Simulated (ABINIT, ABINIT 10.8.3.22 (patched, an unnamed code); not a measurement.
# How the form of the self-energy moves the gap of Ca2Ge (Fm-3m)

How much does the gap of Ca2Ge (Fm-3m) depend on the approximation to the self-energy?

Main program and level: ABINIT 10.8.3.22 (patched build); LDA and many-body steps on it, plane waves.

Report form: the programs' logs are mostly left out.

## Step 1: Starting point

The structure is cubic, space group Fm-3m (No. 225). Conventional cell: a = 7.187 Å, b = 7.187 Å, c = 7.187 Å, α = 90.00°, β = 90.00°, γ = 90.00°. Ca has 4 Ge at 3.11 Å nearest. Nearest to Ge lie 8 Ca at 3.11 Å. Farther neighbours are not listed.

The cell and positions are those that the Materials Project relaxed with its own functionals (PBE, PBE+U or r2SCAN), kept fixed.

## Step 2: Empty states on the mesh, 2×2×2 mesh, 183 bands

This step: ABINIT 10.8.3.22 (patched build); DFT, LDA, plane waves, norm-conserving pseudopotentials.

The sums over transitions need many empty states on a uniform mesh; this step solves for them.

run.abi reads:

```
acell 3*1.0 Angstrom
rprim 
  -0.000000000000 3.593705330000 3.593705330000
  3.593705330000 -0.000000000000 3.593705330000
  3.593705330000 3.593705330000 -0.000000000000
ntypat 2
znucl 20 32
natom 3
typat 1 1 2
xred 
  0.750000000000 0.750000000000 0.750000000000
  0.250000000000 0.250000000000 0.250000000000
  0.000000000000 0.000000000000 0.000000000000
pp_dirpath "pseudos"
pseudos "Ca.upf, Ge.upf"
ecut 35
ngkpt 2 2 2
nshiftk 1
shiftk 0 0 0
kptopt 1
chksymbreak 0
iscf -2
irdden 1
istwfk *1
nband 183
nbdbuf 16
tolwfr 1e-09
nstep 60
prtvol 0
indata_prefix "in"
outdata_prefix "out"
tmpdata_prefix "tmp"
```

On the command line:

```sh
abinit run.abi > log
```

Run time: 2.3 min. Hardware: 1 MPI rank of Arm Neoverse V1, shared host; peak memory 0.15 GiB.

This step gave:

```
gap                                                           : 0.5483 eV
k of the valence top                                          : 0.5, 0.5, 0
k of the conduction bottom                                    : 0.5, 0.5, 0
least direct gap                                              : 0.5483 eV
k points computed                                             : 3
lowest point of the top converged band, above the valence top : 69.6606 eV
```

On this mesh the gap is 0.548 eV.

The density comes from a self-consistent run that is not shown.

## Step 3: Screening, 2×2×2 mesh, 78 bands, screening to 114.3 eV

The RPA dielectric matrix is built and inverted for each q.

This step: RPA screening on LDA, plane waves, norm-conserving pseudopotentials.

Changes to run.abi since step 2:

```diff
@@ -21,10 +21,11 @@
 chksymbreak 0
-iscf -2
-irdden 1
 istwfk *1
-nband 183
-nbdbuf 16
-tolwfr 1e-09
-nstep 60
-prtvol 0
+occopt 1
+irdwfk 1
+optdriver 3
+nband 78
+ecuteps 4.2
+inclvkb 2
+awtr 1
+symchi 1
 indata_prefix "in"
```

On the command line:

```sh
abinit run.abi > log
```

Wall time 19 s (1 MPI rank); peak memory 0.29 GiB.

This step gave:

- ε∞ with local fields, on this mesh, along the program's q direction: 63.31
- the same without local fields: 83.81
- plasma frequency: 22.47 eV
- plane waves in the screening matrix: 259

Local fields lower ε∞ by 24 %. On a Γ-centred mesh this coarse the value itself is usually too large, while a short band sum pulls it down.

## Step 4: G0W0, Godby-Needs plasmon pole

The self-energy is evaluated for the states that the input lists, and the levels follow from it, in one-shot runs by the linearised quasiparticle equation.

This step: G0W0 on LDA, plane waves, norm-conserving pseudopotentials.

Changes to run.abi since step 3:

```diff
@@ -24,8 +24,17 @@
 irdwfk 1
-optdriver 3
+optdriver 4
 nband 78
+gwcalctyp 0
+ecutsigx 35
+symsigma 1
+nkptgw 2
+kptgw 
+  0.5000000000 0.5000000000 0.0000000000
+  0.0000000000 0.0000000000 0.0000000000
+bdgw 
+  16 19
+  15 20
 ecuteps 4.2
-inclvkb 2
-awtr 1
-symchi 1
+irdscr 1
+ppmodel 1
 indata_prefix "in"
```

On the command line:

```sh
abinit run.abi > log
```

Elapsed: 13 s, on 1 MPI rank; peak memory 0.31 GiB.

Numbers from this step:

| Property | Result |
| --- | --- |
| G0W0 gap on the points computed | 1.199 eV |
| starting gap on the mesh | 0.5483 eV |
| k of the valence top | 0.5, 0.5, 0 |
| k of the conduction bottom | 0.5, 0.5, 0 |
| Z at the valence top | 0.77 |
| Z at the conduction bottom | 0.784 |
| least direct G0W0 gap on the computed points | 1.199 eV |

The gap on the mesh goes from 0.55 eV to 1.20 eV, a correction of +0.65 eV.

## Step 5: G0W0, Hybertsen-Louie plasmon pole

Changes to run.abi since step 4:

```diff
@@ -38,3 +38,3 @@
 irdscr 1
-ppmodel 1
+ppmodel 2
 indata_prefix "in"
```

On the command line:

```sh
abinit run.abi > log
```

Run time: 13 s. Hardware: 1 MPI rank; peak memory 0.31 GiB.

Numbers from this step:

| Item | Value |
| --- | --- |
| G0W0 gap on the points computed | 1.116 eV |
| starting gap on the mesh | 0.5483 eV |
| k of the valence top | 0.5, 0.5, 0 |
| k of the conduction bottom | 0.5, 0.5, 0 |
| Z at the valence top | 0.832 |
| Z at the conduction bottom | 0.842 |
| least direct G0W0 gap on the computed points | 1.116 eV |

Against G0W0 in ABINIT (2×2×2 mesh, 78 bands, screening to 114.3 eV, Godby-Needs plasmon pole), the gap moves by −0.083 eV.

## Step 6: G0W0, Engel-Farid plasmon pole

Changes to run.abi since step 5:

```diff
@@ -38,3 +38,3 @@
 irdscr 1
-ppmodel 2
+ppmodel 4
 indata_prefix "in"
```

On the command line:

```sh
abinit run.abi > log
```

Run time: 7.8 s. Hardware: 1 MPI rank; peak memory 0.31 GiB.

Numbers from this step:

```
G0W0 gap on the points computed              : 1.213 eV
starting gap on the mesh                     : 0.5483 eV
k of the valence top                         : 0.5, 0.5, 0
k of the conduction bottom                   : 0.5, 0.5, 0
least direct G0W0 gap on the computed points : 1.213 eV
```

Against G0W0 in ABINIT (2×2×2 mesh, 78 bands, screening to 114.3 eV, Godby-Needs plasmon pole), the gap moves by +0.014 eV.

## Step 7: One-shot COHSEX

This step: one-shot COHSEX on LDA, plane waves, norm-conserving pseudopotentials.

Changes to run.abi since step 6:

```diff
@@ -26,3 +26,3 @@
 nband 78
-gwcalctyp 0
+gwcalctyp 7
 ecutsigx 35
@@ -38,3 +38,2 @@
 irdscr 1
-ppmodel 4
 indata_prefix "in"
```

On the command line:

```sh
abinit run.abi > log
```

Elapsed: 4.7 s, on 1 MPI rank; peak memory 0.3 GiB.

This step gave:

```yaml
quasiparticle_gap_on_the_points_computed: 1.72 eV
starting_gap_on_the_mesh: 0.5483 eV
k_of_the_valence_top: 0.5, 0.5, 0
k_of_the_conduction_bottom: 0.5, 0.5, 0
least_direct_quasiparticle_gap_on_the_computed_points: 1.72 eV
```

Against G0W0 in ABINIT (2×2×2 mesh, 78 bands, screening to 114.3 eV, Godby-Needs plasmon pole), the gap moves by +0.521 eV.

## Step 8: One-shot Hartree-Fock

This step: one-shot Hartree-Fock on LDA, plane waves, norm-conserving pseudopotentials.

Changes to run.abi since step 7:

```diff
@@ -25,4 +25,4 @@
 optdriver 4
-nband 78
-gwcalctyp 7
+nband 21
+gwcalctyp 5
 ecutsigx 35
@@ -36,4 +36,4 @@
   15 20
-ecuteps 4.2
-irdscr 1
+ixc_sigma 40
+fftgw 31
 indata_prefix "in"
```

On the command line:

```sh
abinit run.abi > log
```

Elapsed: 4.1 s, on 1 MPI rank; peak memory 0.29 GiB.

Numbers from this step:

| Item | Value |
| --- | --- |
| quasiparticle gap on the points computed | 6.263 eV |
| starting gap on the mesh | 0.5483 eV |
| k of the valence top | 0, 0, 0 |
| k of the conduction bottom | 0.5, 0.5, 0 |
| least direct quasiparticle gap on the computed points | 6.488 eV |

Against G0W0 in ABINIT (2×2×2 mesh, 78 bands, screening to 114.3 eV, Godby-Needs plasmon pole), the gap moves by +5.064 eV.

## Step 9: The runs together

Times are wall times on 1 MPI rank of Arm Neoverse V1, shared host, good to a factor of about two. A run's time includes the screening step that it read.

```tsv
run	mesh	bands	screening cutoff (eV)	DFT gap (eV)	gap on the mesh (eV)	direct (eV)	ε∞ used	time
G0W0, Godby-Needs plasmon pole	2×2×2	78	114.3	0.548	1.199	1.199	63.31	32 s
G0W0, Hybertsen-Louie plasmon pole	2×2×2	78	114.3	0.548	1.116	1.116	63.31	32 s
G0W0, Engel-Farid plasmon pole	2×2×2	78	114.3	0.548	1.213	1.213	63.31	26 s
one-shot COHSEX	2×2×2	78	114.3	0.548	1.720	1.720	63.31	23 s
one-shot Hartree-Fock	2×2×2	-	-	0.548	6.263	6.488	-	4.1 s
```

## Step 10: Outcome

```
G0W0, Godby-Needs plasmon pole     : 1.199 eV
G0W0, Hybertsen-Louie plasmon pole : 1.116 eV
G0W0, Engel-Farid plasmon pole     : 1.213 eV
one-shot COHSEX                    : 1.720 eV
one-shot Hartree-Fock              : 6.263 eV
known limits                       : not at the basis limit; exchange with frozen shells missing; mesh may overstate the screening; no spin-orbit coupling; coarse k mesh
```

In words: G0W0, Hybertsen-Louie plasmon pole: −0.083 eV against G0W0, Godby-Needs plasmon pole. G0W0, Engel-Farid plasmon pole: +0.014 eV against G0W0, Godby-Needs plasmon pole. One-shot COHSEX: +0.521 eV against G0W0, Godby-Needs plasmon pole. One-shot Hartree-Fock: +5.064 eV against G0W0, Godby-Needs plasmon pole. Bare exchange alone opens the gap to 6.26 eV; against G0W0, correlation takes back 5.06 eV. Static COHSEX lies above G0W0: it lacks the factor Z and overstates the Coulomb hole of the filled states. Bands and cutoff are finite, so the gap is not at the basis limit. The miss can reach some tenths of an eV and take either sign; the mesh is an error of its own. In the G0W0 runs levels were corrected at 2 k points alone, so a gap called «on the mesh» is the least over those, and an edge elsewhere would be missed. The 2×2×2 mesh is coarse for this cell, which bears on the long-range parts of exchange and screening. The norm-conserving file of at least one element keeps a d shell over frozen s and p shells of the same row. Exchange with those shells is missing from the self-energy, an error of 0.3 to 0.9 eV in cases checked, whose sign depends on which edge lies on those atoms. For the LDA start: The RPA ε∞ on this mesh reaches over 25; with a narrow direct gap a coarse mesh can overstate it, and the correction is then too small. The many-body steps are scalar-relativistic: spin-orbit coupling is not in them.

[Paths, hosts, dates, memory and timing lines, banners, echoed tables and standing remarks are left out of the program output.]

[Logs are printed without paths, hosts, clocks, repeated set-up lines and the standing remarks that a program may print on its own settings, such as how far it seeks lower states.]

[Runs of the session that timed out or met a known fault of the program may be left out.]

[Hosts, paths, dates, database ids (printed as entryN), source tags and the programs' standing remarks are cut or masked in the printed files.]

[G0W0 gaps are taken among the corrected bands and points alone; a level outside them can change the order at an edge.]

[Where the unnamed code stands beside ABINIT at settings called matched, ABINIT's density can come from a denser mesh and the files from another edition; pairs whose starting gaps differed by over 0.03 eV were left out, so agreement reads better than it is.]
